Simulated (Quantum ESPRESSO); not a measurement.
Consider ZnGa2S4 (P-42m).

```xyz
7
Lattice="5.1945 0.0000 0.0000 0.0000 5.1945 0.0000 0.0000 0.0000 5.3687" Properties=species:S:1:pos:R:3 pbc="T T T"
Ga    2.5973    0.0000    2.6843
Ga    0.0000    2.5973    2.6843
Zn    0.0000    0.0000    0.0000
S     3.8319    1.3627    4.0547
S     1.3627    3.8319    4.0547
S     1.3627    1.3627    1.3140
S     3.8319    3.8319    1.3140
```

Absorber: atom 3, with 4 S at 2.33 Å (tetrahedral, site symmetry -42m). Method: Quantum ESPRESSO XSpectra, LDA, full core hole (charged cell), 14-atom cell with 7.3 Å between holes, 4×4×4 k points, dipole transitions, Lorentzian half width 0.83 eV up to 4 eV, rising linearly to 1.75 eV at 25 eV (not a setting of the program: the run's 0.4 eV curve was folded afterwards with a further Lorentzian).

Predict the near-edge structure at the Zn K edge.

Main maxima up to 30 eV above the zero (height): 4.8 eV (1.71), 8.2 eV (0.98), 11.8 eV (1.08), 18.1 eV (1.00) and 29.5 eV (1.03). A K edge sees empty p states on the absorber. The total-energy difference plus the lowest empty eigenvalue puts the zero at 9677.21 eV. One term is added: -30.82 eV, since the hole is spin-paired here and a spin-polarised one costs that much less in the free atom (computed apart). The photon energy is then 9646.39 eV. The tabulated edge of the element is 9659 eV. The functional and the charged cell's background leave an error in such absolute values: in the free atom LDA prices this hole 19.1 eV below PBE (computed apart), and PBE is itself good to a few eV.

The Zn K spectrum (energy from the lowest empty level; intensity scaled to a mean of 1 over the first 20 eV; folded afterwards to Lorentzian half width 0.83 eV up to 4 eV, rising linearly to 1.75 eV at 25 eV; the points at xe0, where the cut of filled states can leave a spike, are interpolated; polarised curves are means over the symmetry-equivalent atoms):

```csv
E (eV),isotropic,ε ⊥ c,ε ∥ c
-2.0,0.10,0.10,0.09
-1.0,0.14,0.15,0.12
0.0,0.22,0.25,0.18
1.0,0.44,0.50,0.30
2.0,0.72,0.82,0.52
3.0,0.99,0.99,0.99
4.0,1.50,1.28,1.94
5.0,1.68,1.51,2.00
6.0,1.20,1.26,1.08
7.0,0.93,1.04,0.72
8.0,0.97,1.12,0.69
9.0,0.95,1.04,0.76
10.0,0.94,0.95,0.93
11.0,1.02,0.94,1.17
12.0,1.07,1.00,1.23
13.0,1.01,0.98,1.08
14.0,1.01,1.01,1.03
15.0,0.99,0.98,1.02
16.0,0.98,0.96,1.01
17.0,0.99,0.98,0.99
18.0,1.00,1.02,0.98
19.0,0.99,1.01,0.96
20.0,0.96,0.98,0.91
21.0,0.91,0.94,0.86
22.0,0.89,0.91,0.86
23.0,0.90,0.91,0.88
24.0,0.92,0.92,0.91
25.0,0.92,0.92,0.93
26.0,0.92,0.91,0.93
27.0,0.93,0.93,0.95
28.0,0.98,0.97,1.01
29.0,1.02,1.00,1.06
30.0,1.02,1.00,1.06
31.0,0.96,0.97,0.96
32.0,0.89,0.92,0.85
```

The structure is a computed Materials Project entry and may be a hypothetical form.

What the underlying runs cost (LDA, ZnGa2S4, cutoff 62 Ry), all on 4 MPI ranks of AMD EPYC 7B13 (Zen 3), shared host:

| program | run | atoms | k-mesh | core hole | wall time |
| --- | --- | --- | --- | --- | --- |
| Quantum ESPRESSO's pw.x | SCF | 7 | 5×5×5 | – | 24 s |
| Quantum ESPRESSO's pw.x | SCF | 14 | 4×4×4 | FCH | 1.7 min |
| Quantum ESPRESSO's xspectra.x | absorption spectrum | 14 | 4×4×4 | FCH | 6.5 min |

Each time is that of one step. Some steps read the files of earlier runs, which need not all be listed here.

[Banner, clock and machine lines of the logs are left out without a mark of their own.]

[Logs are printed without paths, hosts, clocks, repeated set-up lines and the standing remarks that a program may print on its own settings, such as how far it seeks lower states.]

[Hosts, paths, dates, database ids (printed as entryN), source tags and the programs' standing remarks are cut or masked in the printed files.]

[Lists of maxima count a maximum above −3 eV only where it reaches 4 % of the highest in the window and stands out from its surroundings by 2 % of it (1.5 % where it reaches 55 %); shoulders and weaker maxima are passed over, and of the rest the first, up to two pre-edge ones and the few strongest are named.]

[This study's Quantum ESPRESSO runs used version 7.5.]
